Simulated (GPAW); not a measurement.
# O K ELNES/XANES of IrO2 (Pa-3) from DFT, part 3 of 4

How does the O K edge of IrO2 (Pa-3) move when the bonds are compressed or stretched?

GPAW 26.7.0; X-ray absorption from dipole matrix elements to empty bands, plane-wave PAW LDA.

So far. Step 4 (Spectrum with XCH, O atom 5): The total-energy difference is 534.41 eV. One term is added: -8.83 eV, since the hole is spin-paired here and a spin-polarised one costs that much less in the free atom (computed apart). The photon energy is then 525.58 eV. The functional leaves an error in such absolute values: in the free atom LDA prices this hole 4.1 eV below PBE (computed apart), and PBE is itself good to a few eV. Step 6 (Spectrum with XCH, O atom 5): Against the first run the r.m.s.

## Step 7: Cell without a hole, the energy reference

Level of this step: plane-wave PAW DFT, LDA, self-consistent field (GPAW).

The cell changes for the next run, so it gets a reference energy of its own.

The cell differs from the one that the last finished run ended in (a 4.803 → 4.854 Å, b 4.803 → 4.854 Å, c 4.803 → 4.854 Å).

Contents of scf.py:

```python
import numpy as np
from ase import Atoms
from ase.parallel import parprint, paropen
from gpaw import GPAW, PW, FermiDirac, Mixer, MixerDif, setup_paths
from gpaw.test import gen
setup_paths.insert(0, '.')
gen('O', name='nch1s', xcname='LDA', corehole=(1, 0, 0), write_xml=True)
from gpaw.mpi import world
world.barrier()

atoms = Atoms('Ir4O8',
    cell=[[4.85384216, 0, 0],
     [0, 4.85384216, 0],
     [0, 0, 4.85384216]],
    scaled_positions=[[0, 0, 0],
     [0, 0.5, 0.5],
     [0.5, 0, 0.5],
     [0.5, 0.5, 0],
     [0.34986536, 0.34986536, 0.34986536],
     [0.65013464, 0.84986536, 0.15013464],
     [0.15013464, 0.65013464, 0.84986536],
     [0.84986536, 0.15013464, 0.65013464],
     [0.65013464, 0.65013464, 0.65013464],
     [0.34986536, 0.15013464, 0.84986536],
     [0.84986536, 0.34986536, 0.15013464],
     [0.15013464, 0.84986536, 0.34986536]],
    pbc=True)
atoms.calc = calc = GPAW(legacy_gpaw=True, mode=PW(500, force_complex_dtype=True), xc='LDA', setups={4: 'nch1s'},
    kpts={'size': (5, 5, 5), 'gamma': True}, occupations=FermiDirac(0.1),
    charge=0, mixer=Mixer(0.1, 5, 50), maxiter=150,
    convergence={'density': 0.0001, 'eigenstates': 1e-6}, txt='scf.txt')
energy = atoms.get_potential_energy() + calc.get_reference_energy()
ef = calc.get_fermi_level()
out = dict(energy=energy, fermi=ef, forces=atoms.get_forces().tolist())
parprint(f'all-electron energy {energy:.4f} eV, Fermi level {ef:.4f} eV')
ev = np.array([[calc.get_eigenvalues(k, s) for k in range(len(calc.get_ibz_k_points()))] for s in range(calc.get_number_of_spins())])
out['homo'], out['lumo'], out['counts'] = ev[ev < ef].max(), ev[ev > ef].min(), sorted(set((ev < ef).sum((0, 2)).tolist()))
out['filled'] = (ev[:, 0] < ef).sum(1).tolist()
import json
with paropen('out.json', 'w') as f:
    json.dump(out, f)
```

Started as:

```sh
$ OMP_NUM_THREADS=1 mpirun -n 4 gpaw python scf.py
```

Numbers of over 12 decimals in the logs are rounded to 6 here.

The log of the run:

```text
Input parameters:
  convergence: {density: 0.0001,
                eigenstates: 1e-06}
  kpts: {gamma: True,
         size: (5, 5, 5)}
  maxiter: 150
  mixer: {backend: pulay,
          beta: 0.1,
          method: separate,
          nmaxold: 5,
          weight: 50}
  mode: {ecut: 500.0,
         force_complex_dtype: True,
         name: pw}
  occupations: {fixmagmom: False,
                name: fermi-dirac,
[...]
2s(2) :    -0.872866     1.079797
*s    :     0.127134
2p(4) :    -0.337925     0.876472
*p    :     0.662075
*d    :     0.000000
--------------------------------

Diagonalizing with gridspacing h=0.050

state   all-electron     PAW
-------------------------------
2s:      -0.872866    -0.873954
2p:      -0.337925    -0.341740
*d:                    0.050276
*f:                    0.077289
-------------------------------
all-electron energy -1953170.7708 eV, Fermi level 10.2621 eV
[key lines of the parts left out:]
Converged after 17 iterations.
Dipole moment: (-0.000000, -0.000000, -0.000000) |e|*Ang
Free energy:    -98.690815
Fermi level: 10.26210
```

Elapsed: 26 s, on 4 MPI ranks of Intel Xeon 6975P-C (Granite Rapids), shared host; peak memory 0.26 GiB; 1.7 min of CPU time.

Reference energy: -1953170.771 eV with the cores included.

## Step 8: Spectrum with XCH, O atom 5

Shorter bonds are expected to push antibonding states and scattering resonances up, and longer ones down; the cell is scaled to test that.

Changed against the first core-hole run: volume scale from 1 to 0.97.

Contents of xas.py:

```python
import numpy as np
from ase import Atoms
from ase.parallel import parprint, paropen
from gpaw import GPAW, PW, FermiDirac, Mixer, MixerDif, setup_paths
from gpaw.test import gen
setup_paths.insert(0, '.')
gen('O', name='fch1s', xcname='LDA', corehole=(1, 0, 1), write_xml=True)
from gpaw.mpi import world
world.barrier()

atoms = Atoms('Ir4O8',
    cell=[[4.85384216, 0, 0],
     [0, 4.85384216, 0],
     [0, 0, 4.85384216]],
    scaled_positions=[[0, 0, 0],
     [0, 0.5, 0.5],
     [0.5, 0, 0.5],
     [0.5, 0.5, 0],
     [0.34986536, 0.34986536, 0.34986536],
     [0.65013464, 0.84986536, 0.15013464],
     [0.15013464, 0.65013464, 0.84986536],
     [0.84986536, 0.15013464, 0.65013464],
     [0.65013464, 0.65013464, 0.65013464],
     [0.34986536, 0.15013464, 0.84986536],
     [0.84986536, 0.34986536, 0.15013464],
     [0.15013464, 0.84986536, 0.34986536]],
    pbc=True)
atoms.calc = calc = GPAW(legacy_gpaw=True, mode=PW(500, force_complex_dtype=True), xc='LDA', setups={4: 'fch1s'},
    kpts={'size': (5, 5, 5), 'gamma': True}, occupations=FermiDirac(0.1),
    charge=-1, mixer=Mixer(0.1, 5, 50), maxiter=150,
    convergence={'density': 0.0001, 'eigenstates': 1e-6}, txt='scf.txt')
energy = atoms.get_potential_energy() + calc.get_reference_energy()
ef = calc.get_fermi_level()
out = dict(energy=energy, fermi=ef, forces=atoms.get_forces().tolist())
parprint(f'all-electron energy {energy:.4f} eV, Fermi level {ef:.4f} eV')
ev = np.array([[calc.get_eigenvalues(k, s) for k in range(len(calc.get_ibz_k_points()))] for s in range(calc.get_number_of_spins())])
out['homo'], out['lumo'], out['counts'] = ev[ev < ef].max(), ev[ev > ef].min(), sorted(set((ev < ef).sum((0, 2)).tolist()))
out['filled'] = (ev[:, 0] < ef).sum(1).tolist()

from ase.units import Ha
from gpaw.xas import dipole_matrix_elements
nb = int(calc.get_number_of_electrons() / 2) + 91
top, nb = nb, nb + 8 + nb // 12
nscf = calc.fixed_density(kpts={'size': (7, 7, 7), 'gamma': True}, nbands=nb,
    convergence={'bands': top, 'eigenstates': 5e-3}, maxiter=60, txt='nscf.txt')
cell = atoms.cell.array
ops = [cell.T @ U.T @ np.linalg.inv(cell.T) for U in nscf.wfs.kd.symmetry.op_scc]
E = np.arange(-6, 34, 0.1)
fwhm = np.interp(E, [4, 25], [0.9, 3.5])
Y, X, zero, highest = 0, 0, 1e9, 1e9
for spin in range(nscf.get_number_of_spins()):
    wfs = nscf.wfs
    mine = wfs.bd.get_slice()  # this rank's bands
    A = dipole_matrix_elements(wfs.setups[4])
    eps = np.zeros((wfs.kd.nibzkpts, nb))
    d = np.zeros((3, A.shape[1], wfs.kd.nibzkpts, nb), complex)
    for kpt in wfs.kpt_u:
        if kpt.s == spin and 4 in kpt.P_ani:
            eps[kpt.k, mine] = kpt.eps_n * Ha
            d[:, :, kpt.k, mine] = (kpt.weight * wfs.nspins / 2) ** 0.5 * np.inner(A, kpt.P_ani[4])
    world.sum(eps)
    world.sum(d)
    T = np.einsum('amkn,bmkn->abkn', d, d.conj()).real
    T = sum(np.einsum('ai,ijkn,bj->abkn', R, T, R) for R in ops) / len(ops)
    empty = eps > ef
    zero, highest = min(zero, eps[empty].min()), min(highest, eps[:, top - 1].min())
    lines = [(eps, T, empty)] if spin == 0 else lines + [(eps, T, empty)]
for eps, T, empty in lines:
    f = np.einsum('aakn->akn', T).reshape(3, -1)
    x = eps.ravel() - zero
    w = np.interp(x, E, fwhm) / 2.35482
    g = np.exp(-0.5 * ((E[:, None] - x) / w) ** 2) / (w * (2 * np.pi) ** 0.5)
    Y = Y + (f * empty.ravel()) @ g.T
    X = X + (f * ~empty.ravel()) @ g.T
out.update(E=E.round(2).tolist(), xas=Y.tolist(), xes=X.tolist(), zero=zero, valid=highest - zero, nk=len(eps), nb=nb)
for i in range(0, len(E), 10):
    parprint(f'{E[i]:7.2f}', *(f'{v:10.3e}' for v in Y[:, i]))
import json
with paropen('out.json', 'w') as f:
    json.dump(out, f)
```

Started as:

```sh
$ OMP_NUM_THREADS=1 mpirun -n 4 gpaw python xas.py
```

The log of the run:

```text
Input parameters:
  charge: -1
  convergence: {density: 0.0001,
                eigenstates: 1e-06}
  kpts: {gamma: True,
         size: (5, 5, 5)}
  maxiter: 150
  mixer: {backend: pulay,
          beta: 0.1,
          method: separate,
          nmaxold: 5,
          weight: 50}
  mode: {ecut: 500.0,
         force_complex_dtype: True,
         name: pw}
  occupations: {fixmagmom: False,
[...]
*p    :    -0.067100
*d    :     0.000000
--------------------------------

Diagonalizing with gridspacing h=0.050

state   all-electron     PAW
-------------------------------
2s:      -1.594915    -1.596334
2p:      -1.067100    -1.073375
*d:                   -0.060686
*f:                   -0.013559
-------------------------------
all-electron energy -1952636.2377 eV, Fermi level 10.3744 eV
[...]
32.00  5.384e-05  5.384e-05  5.384e-05
  33.00  5.807e-05  5.807e-05  5.807e-05
[key lines of the parts left out:]
Converged after 16 iterations.
Dipole moment: (-0.077119, -0.077119, -0.077119) |e|*Ang
Free energy:   -114.807098
Fermi level: 10.37442
```

Wall time 91 s (4 MPI ranks); peak memory 0.49 GiB; 6 min of CPU time.

```
E (eV)  first run  this run
  -2.0       0.00      0.00
  -1.0       0.00      0.00
   0.0       0.09      0.08
   1.0       1.33      0.94
   2.0       1.51      1.70
   3.0       2.95      2.73
   4.0       0.75      1.20
   5.0       0.06      0.05
   6.0       0.19      0.15
   7.0       0.56      0.44
   8.0       1.32      1.14
   9.0       1.78      1.81
  10.0       1.58      1.70
  11.0       1.14      1.23
  12.0       0.95      0.96
  13.0       1.11      1.08
  14.0       1.09      1.09
  15.0       0.84      0.86
  16.0       0.67      0.66
  17.0       0.69      0.68
  18.0       0.62      0.65
  19.0       0.46      0.49
  20.0       0.41      0.40
  21.0       0.47      0.44
  22.0       0.59      0.54
  23.0       0.68      0.64
  24.0       0.67      0.67
  25.0       0.61      0.62
  26.0       0.58      0.58
  27.0       0.62      0.59
  28.0       0.69      0.65
  29.0       0.77      0.73
  30.0       0.80      0.79
  31.0       0.82      0.81
  32.0       0.86      0.83
```

Against the first run the r.m.s. difference is 12 %. A shift of +0.2 eV leaves 4 %. The highest intensity below 16 eV goes from 3.1 eV (2.98) to 3.2 eV (2.96).

The photon energy of the zero moves by +0.12 eV.

## Step 9: Reference energy of the cell

The cell changes for the next run, so it gets a reference energy of its own.

The cell differs from the one that the last finished run ended in (a 4.854 → 4.952 Å, b 4.854 → 4.952 Å, c 4.854 → 4.952 Å).

scf.py: that of step 7 with these lines changed.

```diff
@@ -11,5 +11,5 @@
 atoms = Atoms('Ir4O8',
-    cell=[[4.85384216, 0, 0],
-     [0, 4.85384216, 0],
-     [0, 0, 4.85384216]],
+    cell=[[4.951926, 0, 0],
+     [0, 4.951926, 0],
+     [0, 0, 4.951926]],
     scaled_positions=[[0, 0, 0],
```

Started as:

```sh
$ OMP_NUM_THREADS=1 mpirun -n 4 gpaw python scf.py
```

The log of the run:

```text
Input parameters:
  convergence: {density: 0.0001,
                eigenstates: 1e-06}
  kpts: {gamma: True,
         size: (5, 5, 5)}
  maxiter: 150
  mixer: {backend: pulay,
          beta: 0.1,
          method: separate,
          nmaxold: 5,
          weight: 50}
  mode: {ecut: 500.0,
         force_complex_dtype: True,
         name: pw}
  occupations: {fixmagmom: False,
                name: fermi-dirac,
[...]
2s(2) :    -0.872866     1.079797
*s    :     0.127134
2p(4) :    -0.337925     0.876472
*p    :     0.662075
*d    :     0.000000
--------------------------------

Diagonalizing with gridspacing h=0.050

state   all-electron     PAW
-------------------------------
2s:      -0.872866    -0.873954
2p:      -0.337925    -0.341740
*d:                    0.050276
*f:                    0.077289
-------------------------------
all-electron energy -1953169.9499 eV, Fermi level 9.1509 eV
[key lines of the parts left out:]
Converged after 15 iterations.
Dipole moment: (-0.000000, -0.000000, -0.000000) |e|*Ang
Free energy:    -97.878691
Fermi level: 9.15085
```

The job ended after 25 s (4 MPI ranks; peak memory 0.25 GiB; 97 s of CPU time).

Reference energy: -1953169.950 eV with the cores included.

## Step 10: Spectrum with XCH, O atom 5

Shorter bonds are expected to push antibonding states and scattering resonances up, and longer ones down; the cell is scaled to test that.

Changed against the first core-hole run: volume scale from 1 to 1.03.

xas.py: that of step 8 with these lines changed.

```diff
@@ -11,5 +11,5 @@
 atoms = Atoms('Ir4O8',
-    cell=[[4.85384216, 0, 0],
-     [0, 4.85384216, 0],
-     [0, 0, 4.85384216]],
+    cell=[[4.951926, 0, 0],
+     [0, 4.951926, 0],
+     [0, 0, 4.951926]],
     scaled_positions=[[0, 0, 0],
@@ -41,3 +41,3 @@
 from gpaw.xas import dipole_matrix_elements
-nb = int(calc.get_number_of_electrons() / 2) + 91
+nb = int(calc.get_number_of_electrons() / 2) + 95
 top, nb = nb, nb + 8 + nb // 12
```

Started as:

```sh
$ OMP_NUM_THREADS=1 mpirun -n 4 gpaw python xas.py
```

The log of the run:

```text
Input parameters:
  charge: -1
  convergence: {density: 0.0001,
                eigenstates: 1e-06}
  kpts: {gamma: True,
         size: (5, 5, 5)}
  maxiter: 150
  mixer: {backend: pulay,
          beta: 0.1,
          method: separate,
          nmaxold: 5,
          weight: 50}
  mode: {ecut: 500.0,
         force_complex_dtype: True,
         name: pw}
  occupations: {fixmagmom: False,
[...]
*p    :    -0.067100
*d    :     0.000000
--------------------------------

Diagonalizing with gridspacing h=0.050

state   all-electron     PAW
-------------------------------
2s:      -1.594915    -1.596334
2p:      -1.067100    -1.073375
*d:                   -0.060686
*f:                   -0.013559
-------------------------------
all-electron energy -1952635.6535 eV, Fermi level 9.2602 eV
[...]
32.00  5.788e-05  5.788e-05  5.788e-05
  33.00  6.290e-05  6.290e-05  6.290e-05
[key lines of the parts left out:]
Converged after 16 iterations.
Dipole moment: (-0.079356, -0.079356, -0.079356) |e|*Ang
Free energy:   -114.231000
Fermi level: 9.26023
```

It took 97 s on 4 MPI ranks; peak memory 0.5 GiB; 6.5 min of CPU time.

```
E (eV)  first run  this run
  -2.0       0.00      0.00
  -1.0       0.00      0.00
   0.0       0.09      0.11
   1.0       1.33      1.69
   2.0       1.51      1.45
   3.0       2.95      2.97
   4.0       0.75      0.44
   5.0       0.06      0.07
   6.0       0.19      0.25
   7.0       0.56      0.70
   8.0       1.32      1.47
   9.0       1.78      1.68
  10.0       1.58      1.49
  11.0       1.14      1.07
  12.0       0.95      0.96
  13.0       1.11      1.14
  14.0       1.09      1.08
  15.0       0.84      0.81
  16.0       0.67      0.67
  17.0       0.69      0.69
  18.0       0.62      0.58
  19.0       0.46      0.44
  20.0       0.41      0.42
  21.0       0.47      0.51
  22.0       0.59      0.63
  23.0       0.68      0.69
  24.0       0.67      0.66
  25.0       0.61      0.60
  26.0       0.58      0.59
  27.0       0.62      0.65
  28.0       0.69      0.73
  29.0       0.77      0.79
  30.0       0.80      0.81
  31.0       0.82      0.84
  32.0       0.86      0.91
```

The scaled spectrum changes by 12 % r.m.s. The highest intensity below 16 eV goes from 3.1 eV (2.98) to 2.9 eV (2.99).

The photon energy of the zero moves by -0.11 eV.

## Step 11: Reference energy of the cell

The cell changes for the next run, so it gets a reference energy of its own.

The cell differs from the one that the last finished run ended in (a 4.952 → 5.000 Å, b 4.952 → 5.000 Å, c 4.952 → 5.000 Å).

scf.py: that of step 9 with these lines changed.

```diff
@@ -11,5 +11,5 @@
 atoms = Atoms('Ir4O8',
-    cell=[[4.951926, 0, 0],
-     [0, 4.951926, 0],
-     [0, 0, 4.951926]],
+    cell=[[4.99954359, 0, 0],
+     [0, 4.99954359, 0],
+     [0, 0, 4.99954359]],
     scaled_positions=[[0, 0, 0],
```

Started as:

```sh
$ OMP_NUM_THREADS=1 mpirun -n 4 gpaw python scf.py
```

The log of the run:

```text
Input parameters:
  convergence: {density: 0.0001,
                eigenstates: 1e-06}
  kpts: {gamma: True,
         size: (5, 5, 5)}
  maxiter: 150
  mixer: {backend: pulay,
          beta: 0.1,
          method: separate,
          nmaxold: 5,
          weight: 50}
  mode: {ecut: 500.0,
         force_complex_dtype: True,
         name: pw}
  occupations: {fixmagmom: False,
                name: fermi-dirac,
[...]
2s(2) :    -0.872866     1.079797
*s    :     0.127134
2p(4) :    -0.337925     0.876472
*p    :     0.662075
*d    :     0.000000
--------------------------------

Diagonalizing with gridspacing h=0.050

state   all-electron     PAW
-------------------------------
2s:      -0.872866    -0.873954
2p:      -0.337925    -0.341740
*d:                    0.050276
*f:                    0.077289
-------------------------------
all-electron energy -1953169.3128 eV, Fermi level 8.6423 eV
[key lines of the parts left out:]
Converged after 14 iterations.
Dipole moment: (-0.000000, -0.000000, -0.000000) |e|*Ang
Free energy:    -97.245908
Fermi level: 8.64235
```

It took 24 s on 4 MPI ranks; peak memory 0.26 GiB; 92 s of CPU time.

Reference energy: -1953169.313 eV with the cores included.

[end of part 3 of 4]

[Banner, clock and machine lines of the logs are left out without a mark of their own.]

[Logs are printed without paths, hosts, clocks, repeated set-up lines and the standing remarks that a program may print on its own settings, such as how far it seeks lower states.]

[Hosts, paths, dates, database ids (printed as entryN), source tags and the programs' standing remarks are cut or masked in the printed files.]

[Lists of maxima count a maximum above −3 eV only where it reaches 4 % of the highest in the window and stands out from its surroundings by 2 % of it (1.5 % where it reaches 55 %); shoulders and weaker maxima are passed over, and of the rest the first, up to two pre-edge ones and the few strongest are named.]
